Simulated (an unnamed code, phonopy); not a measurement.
Records of electronic-structure calculations.

```xyz
2
Lattice="0.000 2.963 2.963 2.963 0.000 2.963 2.963 2.963 0.000" Properties=species:S:1:pos:R:3 pbc="T T T" subject="CdS (Hawleyite, F-43m): a volume series of phonon spectra" method="DFT PBE, scalar-relativistic, plane waves, PAW" program="unnamed code and phonopy 4.10.0" settings_of_one_run="cutoff 420 eV, 8×8×8 k-mesh, fixed occupations, 4×4×4 q-mesh" cost="14 runs, 18 min in all on 2 threads of Arm Neoverse V2, shared host (the runs of this entry)" notes="The program’s warnings: field response mesh resolution and phonon interpolation lacks quadrupole term. The log warns that the k-mesh is coarse for the response calculation and asks for a check on a denser one." volume_expansion_coefficient_at_300_k="20.56 1e-6/K" isothermal_bulk_modulus_at_300_k="49.55 GPa" c_p_at_300_k="23.49 J/mol-atom/K" grueneisen_parameter_at_300_k="0.688" mean_mode_grueneisen_parameter_at_300_k="0.643"
Cd    0.000    0.000    0.000
S     1.482    1.482    1.482
```

[Logs are printed without paths, hosts, clocks, repeated set-up lines and the standing remarks that a program may print on its own settings, such as how far it seeks lower states.]

[Hosts, paths, dates, database ids (printed as entryN), source tags and the programs' standing remarks are cut or masked in the printed files.]

[A step with changed settings may run another functional than the one named; its input shows which.]
